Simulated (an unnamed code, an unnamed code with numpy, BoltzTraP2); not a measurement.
**CaO: polar coupling, polarons and model mobilities**

Wanted: Fröhlich constants, polaron energies and a first estimate of mobilities in CaO. The cell was relaxed beforehand at this level; its volume lies 6.2 % under that of the starting entry.

Calculated with the unnamed code; DFT LDA, scalar-relativistic, plane waves, PAW.

Report form: the programs' logs are mostly left out.

## (1) The starting structure

It takes space group P6_3/mmc (No. 194, hexagonal). Conventional cell: a = 3.909 Å, b = 3.909 Å, c = 4.684 Å, α = 90.00°, β = 90.00°, γ = 120.00°. Ca has 5 O at 2.26 to 2.34 Å nearest. O has 5 Ca at 2.26 to 2.34 Å nearest. Farther neighbours and most contacts between anions are not listed.

## (2) Tighter thresholds

The runs that follow take small differences, which need a base closer to rest than an ordinary relaxation gives.

Input file input.yaml:

```yaml
crystal:
  lattice:
    - [3.9088234038, 0.0, 0.0]
    - [-1.9544117019, 3.3851403666, 0.0]
    - [0.0, 0.0, 4.6839899287]
  atoms:
    - { symbol: Ca, position: [0.3333333333, 0.6666666667, 0.75] }
    - { symbol: Ca, position: [0.6666666667, 0.3333333333, 0.25] }
    - { symbol: O, position: [0.3333333333, 0.6666666667, 0.25] }
    - { symbol: O, position: [0.6666666667, 0.3333333333, 0.75] }
kpoints:
  mp_grid: { grid: [9, 9, 6] }
hamiltonian:
  xc: lda
scf:
  occupations: { method: fixed }
output:
  forces: true
  stress: true
  eigenvalues: true
  write_density: true
  write_potential: true
  elf: true
  volumetric_format: npy
relax:
  adjacent_minimum: "off"
  f_tol: 0.001
  max_steps: 60
  cell: { stress_tol: 0.01 }
```

Command:

```console
> dft run input.yaml --threads 2 --pin off --max-ram 5120MiB --backend cpu --events-out ev --progress --plain --runs-dir out
```

Wall time 4.5 s (2 threads of Arm Neoverse V2, shared host); peak memory 0.34 GiB; 8.7 s of CPU time.

Little changed from the start: no atom moved by 0.005 Å and no cell edge by 0.1 %.

Numbers from this step:

- free energy: -4662.8354 eV
- pressure: 6.60e-4 GPa
- energy per atom: -1165.7089 eV
- volume per atom: 15.49 Å³
- VBM k: 0, 0, 0
- CBM k: 0, 0, 0
- gap on the ground-state mesh: 3.221 eV
- direct gap on the ground-state mesh: 3.221 eV

## (3) Curvature at the band edges

Central differences along 13 directions give the curvature at each extremum. Two step lengths are used, which the caption names.

Input file input.yaml:

```yaml
crystal:
  lattice:
    - [3.9086417119, 0.0, 0.0]
    - [-1.9543208559, 3.3849830168, 0.0]
    - [0.0, 0.0, 4.6834879037]
  atoms:
    - { symbol: Ca, position: [0.3333333333, 0.6666666667, 0.75] }
    - { symbol: Ca, position: [0.6666666667, 0.3333333333, 0.25] }
    - { symbol: O, position: [0.3333333333, 0.6666666667, 0.25] }
    - { symbol: O, position: [0.6666666667, 0.3333333333, 0.75] }
kpoints:
  mp_grid: { grid: [9, 9, 6] }
hamiltonian:
  xc: lda
scf:
  occupations: { method: gaussian, width: 0.01 }
  n_extra_bands: 10
output:
  eigenvalues: true
  eigenstates:
    kpoints:
      - [0.0, 0.0, 0.0]
      - [0.004976637, -0.002488319, 0.0]
      - [0.0, 0.004309894, 0.0]
      - [0.0, 0.0, 0.005963202]
      - [0.003519014, 0.001288048, 0.0]
      - [0.003519014, -0.004807062, 0.0]
      - [0.003519014, -0.001759507, 0.004216621]
      - [0.003519014, -0.001759507, -0.004216621]
      [... 204 more points cut here ...]
checkpoint:
  read: start.run
  write: ck
  compress: false
  write_wavefunctions: false
  write_every: 100000
```

Elapsed: 5.5 s, on 2 threads; peak memory 0.38 GiB.

Numbers from this step:

```
gap                             : 3.221 eV
least direct gap at the extrema : 3.221 eV
```

Principal masses from central differences at 0.008 and 0.03 1/Å; none where several bands meet, where no mass tensor could be fitted or where the gap at the point is too small for a parabola. Band extrema:

```
      band  point      k1      k2  k3  valleys in the zone  degeneracy  E - E_VBM (eV)  direct gap there (eV)  m1 (m_e)  m2 (m_e)  m3 (m_e)  DOS mass of one valley (m_e)  conductivity mass (m_e)  non-parabolicity (1/eV)
conduction      Γ       0       0   0                    1           1           3.221                  3.221     0.385     0.385     0.563                         0.437                    0.431                        -
conduction      K  0.3333  0.3333   0                    2           1           3.879                  4.155     0.569     0.781     0.781                         0.702                    0.694                        -
   valence      Γ       0       0   0                    1           1               0                  3.221     0.347      2.23      2.23                           1.2                    0.794                        -
   valence      K  0.3333  0.3333   0                    2           1         -0.2763                  4.155       1.2      2.64      2.64                          2.03                     1.89                        -
```

The refined gap is 3.221 eV, within a few meV of the value on the ground-state mesh.

## (4) Deformation potentials

Levels of different cells share no zero. Differences between bands need none; single edges are taken against the potential at the nuclei and a deep semicore band.

This step: DFT LDA, scalar-relativistic, plane waves, PAW (unnamed code with numpy post-processing).

Numbers from this step:

```
conduction volume potential             : 0.796 eV, from the deepest semicore band
valence volume potential                : 4.179 eV, from the deepest semicore band
longitudinal constants                  : 135.1, 135.1, 232.5 GPa, along x, y and z of the run's Cartesian frame, ions relaxed
modulus for uniform scaling (Voigt)     : 103.4 GPa
bulk modulus                            : 102.6 GPa
volume deformation potential of the gap : -3.383 eV, dE_gap/dlnV
pressure coefficient of the gap         : 36.1 meV/GPa
```

Central differences at +-0.005; hydro per unit volume strain; mean over a degenerate set; potential at the nuclei: smooth potential under a Gaussian of 0.2 Å, mean over atoms; neither reference gives absolute potentials. Deformation, by row:

```
strain        band  point  kx (Å⁻¹)  ky (Å⁻¹)  kz (Å⁻¹)  dE/d(strain), from the electrostatic potential at the nuclei (eV)  the same from the deepest semicore band (eV)  lowest branch less the mean (eV)  highest branch less the mean (eV)
 hydro  conduction      Γ         0         0         0                                                             -0.472                                         0.796                                 -                                  -
 hydro  conduction      K    -1.072         0         0                                                              3.214                                         4.482                                 -                                  -
 hydro     valence      Γ         0         0         0                                                              2.911                                         4.179                                 -                                  -
    xx  conduction      Γ         0         0         0                                                             -1.481                                        -0.142                                 -                                  -
    xx  conduction      K    -1.072         0         0                                                              3.958                                         5.298                                 -                                  -
    xx     valence      Γ         0         0         0                                                              3.795                                         5.135                                 -                                  -
    zz  conduction      Γ         0         0         0                                                              1.549                                         2.673                                 -                                  -
    zz  conduction      K    -1.072         0         0                                                              1.727                                         2.852                                 -                                  -
    zz     valence      Γ         0         0         0                                                              1.085                                         2.209                                 -                                  -
```

One per cent more volume, by uniform scaling, moves the gap of 3.22 eV by -34 meV.

## (5) Zone-centre phonons and dielectric response

The response to fields and displacements at Γ gives ε∞, the Born charges and the optical modes.

This step: DFT LDA, scalar-relativistic, plane waves, PAW (unnamed code).

input.yaml, the sections that differ from step 3:

```yaml
scf:
  occupations: { method: fixed }
output:
  eigenvalues: true
phonons:
  method: dfpt
  dielectric: true
  rigid_motions: translations
# crystal, kpoints, hamiltonian: as in step 3
# checkpoint: removed
```

The job ended after 74 s (2 threads; peak memory 0.92 GiB; 2.4 min of CPU time).

This step gave:

```
point group : 6/mmm
```

ε∞:

```
3.39 0.00 0.00
0.00 3.39 0.00
0.00 0.00 3.48
```

ε₀ (ions relaxed, fixed cell):

```
 7.09  0.00  0.00
 0.00  7.09  0.00
 0.00  0.00 12.40
```

Born charge (rows field, columns displacement) (e), principal values of the symmetric part by kind of site:

```
atom  atoms with these values    low  middle   high   mean
 Ca1                        2   2.06    2.06   2.37   2.16
  O3                        2  -2.37   -2.06  -2.06  -2.16
```

In full for O3:

```
-2.06  0.00  0.00
 0.00 -2.06  0.00
 0.00  0.00 -2.37
```

Transverse modes. Lines of the infrared spectrum (strongest = 100):

```
position (cm⁻¹)  label  IR intensity ((D/A)^2/amu), degenerate modes summed, relative
            203    E2g                                                            0.0
            296    A2u                                                             66
            313    B1g                                                            0.0
            374    B1g                                                            0.0
            393    E2g                                                            0.0
            399    E1u                                                            100
```

No LO-TO term; unit eigenvectors of the mass-weighted matrix. The modes at Γ (shares of kinetic energy by element, %):

```
mode  frequency (cm⁻¹)  symmetry  Ca %  O %
   1               0.0         -    71   29
   2               0.0         -    71   29
   3               0.0         -    71   29
   4             203.4       E2g    77   23
   5             203.4       E2g    77   23
   6             295.7       A2u    29   71
   7             312.8       B1g   100    0
   8             373.7       B1g     0  100
   9             393.2       E2g    23   77
  10             393.2       E2g    23   77
  11             399.1       E1u    29   71
  12             399.1       E1u    29   71
```

Displacements in mode 4 (203.4 cm⁻¹), the largest set to 1:
```
Ca1  0.00  1.00  0.00
Ca2  0.00 -1.00  0.00
O3   0.00 -0.86  0.00
O4   0.00  0.86  0.00
```

Displacements in mode 7 (312.8 cm⁻¹), the largest set to 1:
```
Ca1  0.00  0.00  1.00
Ca2  0.00  0.00 -1.00
O3   0.00  0.00 -0.06
O4   0.00  0.00  0.06
```

The ions raise the dielectric constant from 3.42 to 8.86, as means over the axes. At Γ itself the modes leave out the LO-TO term; with it the longitudinal polar modes lie above their transverse partners.

## (6) Models fed with these numbers

The masses and dielectric data now enter closed formulas: Feynman's polaron for polar coupling, and, with the potentials and the stiffness, relaxation times for acoustic, polar and impurity scattering.

This step: DFT LDA, scalar-relativistic, plane waves, PAW (unnamed code with numpy post-processing).

Numbers from this step:

```
electron hydrogenic level          : 74.6 meV, effective-mass donor or acceptor, conductivity mass and static constant
electron bohr radius               : 10.9 Å
Fröhlich estimate of the gap shift : -309 meV, zero-point, weak-coupling estimate
```

Parabolic valleys; elastic rates added, polar scattering with in-scattering (Rode's ladder). Electrons at 300 K, model:

```
n = N_ionised (cm^-3)  mobility (cm²/Vs)  |S| (uV/K)  conductivity (S/cm)  power factor (uW/cm K²)
              1.00e15                167         933               0.0268                   0.0233
              1.00e16                164         735                0.263                    0.142
              1.00e17                148         541                 2.38                    0.695
              1.00e18                107         351                 17.1                      2.1
              1.00e19               63.3         166                  101                     2.78
              1.00e20                 47          55                  752                     2.28
```

Parabolic valleys; elastic rates added, polar scattering with in-scattering (Rode's ladder). Holes at 300 K, model:

```
n = N_ionised (cm^-3)  mobility (cm²/Vs)  |S| (uV/K)  conductivity (S/cm)  power factor (uW/cm K²)
              1.00e15               49.4        1062              0.00791                  0.00892
              1.00e16                 49         864               0.0784                   0.0586
              1.00e17               46.7         668                0.748                    0.334
              1.00e18               38.4         477                 6.15                      1.4
              1.00e19               25.5         286                 40.9                     3.36
              1.00e20               16.2         115                  260                     3.44
```

Isotropic Froehlich model, one effective LO mode; binding, v, w, mass and radius near 0 K, while the mobility takes v and w at 300 K. Polarons, by row:

```
 carrier  Froehlich alpha  alpha hw (meV)  Feynman binding energy (meV)     v     w  model mass v²/w² (band masses)  radius (Å)  Hellwarth mobility at 300 K (cm²/Vs)
electron             1.65             116                           120  3.15  2.72                            1.33        21.7                                  51.8
    hole             2.73             193                           202  3.33  2.55                             1.7        9.92                                  12.9
```

300 K, model. Table of mobility by carriers; values in cm²/Vs:

```
carriers (cm^-3)  electron, mobility  hole, mobility
          1.0e15                 167            49.4
          1.0e16                 164              49
          1.0e17                 148            46.7
          1.0e18                 107            38.4
          1.0e19                63.3            25.5
          1.0e20                  47            16.2
```

Models at n = N_ionised = 1e16 cm^-3; no intervalley or optical deformation scattering. Electron mobility against temperature; values in cm²/Vs:

```
temperature (K)  Hellwarth polaron  acoustic  polar optical  impurity  total
            100               5090     6.7e5          49200      7450   5880
            150                471     3.6e5           3210     11900   2200
            200                152     2.4e5            776     16700    698
            300               51.8     1.3e5            168     27300    164
            400               31.1     83400           74.1     39100   73.4
            500                 23     59700           44.9     51800   44.7
            700               16.4     36000           25.8     79500   25.7
```

Models at n = N_ionised = 1e16 cm^-3; no intervalley or optical deformation scattering. The hole mobility by temperature; values in cm²/Vs:

```
temperature (K)  Hellwarth polaron  acoustic  polar optical  impurity  total
            100               1270      2920          16200      5620   1300
            150                117      1590           1050      9150    518
            200               37.7      1030            255     13000    189
            300               12.9       561           55.2     21700     49
            400               7.76       365           24.3     31200   22.5
            500               5.81       261           14.7     41600   13.8
            700               4.24       157           8.45     64400   7.98
```

Formulas: α = (e²/4πε₀ħ)(1/ε∞ − 1/ε₀)√(m/2ħω) with the density-of-states mass of one valley; Feynman's variational v and w at temperature (Ōsaka), with Hellwarth's mobility on the conductivity mass; acoustic rate ∝ D² kT g(E)/C; Brooks–Herring impurities; elastic rates added at each energy, and the polar term solved with its in-scattering on Rode's ladder of energies E ± ħω; hydrogenic level 13.6 eV · m/ε₀² on the conductivity mass. The relaxation-time rows were computed again from the same inputs, since a first pass had left out the in-scattering and read low.

The models took:

| Quantity | Value |
| --- | --- |
| masses from | DFT LDA, scalar-relativistic, plane waves, PAW  |
| coupling from | DFT LDA, scalar-relativistic, plane waves, PAW  |
| ε∞ | 3.42  |
| ε static | 8.863  |
| LO energy | 70.78 meV, effective (Hellwarth-Biaggio B) |
| longitudinal modulus | 167.5 GPa |
| potential reference | deepest semicore band  |
| electron DOS mass | 0.437 m_e, one valley and band |
| electron conductivity mass | 0.431 m_e |
| electron valleys or bands | 1  |
| electron deformation potential | 0.8 eV (0.5 at least) |
| hole DOS mass | 1.2 m_e, one valley and band |
| hole conductivity mass | 0.794 m_e |
| hole valleys or bands | 1  |
| hole deformation potential | 4.18 eV (0.5 at least) |

## (7) What came out

```
electron polaron                           : α = 1.65, binding 120 meV, Hellwarth mobility (polar modes) 51.8 cm²/Vs at 300 K
hole polaron                               : α = 2.73, binding 202 meV, Hellwarth mobility (polar modes) 12.9 cm²/Vs at 300 K
electron mobility, model, 300 K, 1e17 cm⁻³ : 148 cm²/Vs
hole mobility, model, 300 K, 1e17 cm⁻³     : 46.7 cm²/Vs
electron hydrogenic level                  : 74.6 meV, effective-mass donor or acceptor, conductivity mass and static constant
electron bohr radius                       : 10.9 Å
Fröhlich estimate of the gap shift         : -309 meV, zero-point, weak-coupling estimate
```

**Reading.** The relaxation-time mobilities include in-scattering, computed again from the inputs after a first pass without it. Both carriers couple with intermediate strength, and form large polarons of raised mass. The continuum model cannot tell whether a carrier traps itself on a few atoms, as holes do in many halides and oxides. Two models stand side by side: the polaron model dresses the carrier and counts polar modes alone, while the relaxation-time model keeps the bare mass and adds acoustic and impurity scattering, so their mobilities need not agree. Hellwarth's formula also reads low where kT is well under the phonon energy, by about 3kT/2ħω. For electrons at 300 K and 1e16 cm⁻³ the polar optical scattering limits the model's mobility. For holes at 300 K and 1e16 cm⁻³ the polar optical scattering limits the model's mobility. The pressure coefficient in the table follows from the strain along each axis, since pressure strains this cell unevenly. The masses differ strongly by direction, which one averaged mobility hides. These are closed-form models on parabolic, isotropic bands, good for trends. They leave out intervalley, optical deformation and piezoelectric scattering, so where polar coupling is weak the mobilities can be several times too high, for holes up to ten times. Semilocal functionals usually give gaps that are too small, and light masses that are too light along with them. Heavy hole masses rest on level differences of a few meV, which the changing plane-wave count disturbs at this cutoff; they can be off by a quarter. Below cubic symmetry pressure strains the axes unequally, so the pressure coefficient is built from the potentials along the axes and differs from −a/B.

[Launcher and loader lines and one remark on files are left out of these logs.]

[Logs are printed without paths, hosts, clocks, repeated set-up lines and the standing remarks that a program may print on its own settings, such as how far it seeks lower states.]

[Hosts, paths, dates, database ids (printed as entryN), source tags and the programs' standing remarks are cut or masked in the printed files.]
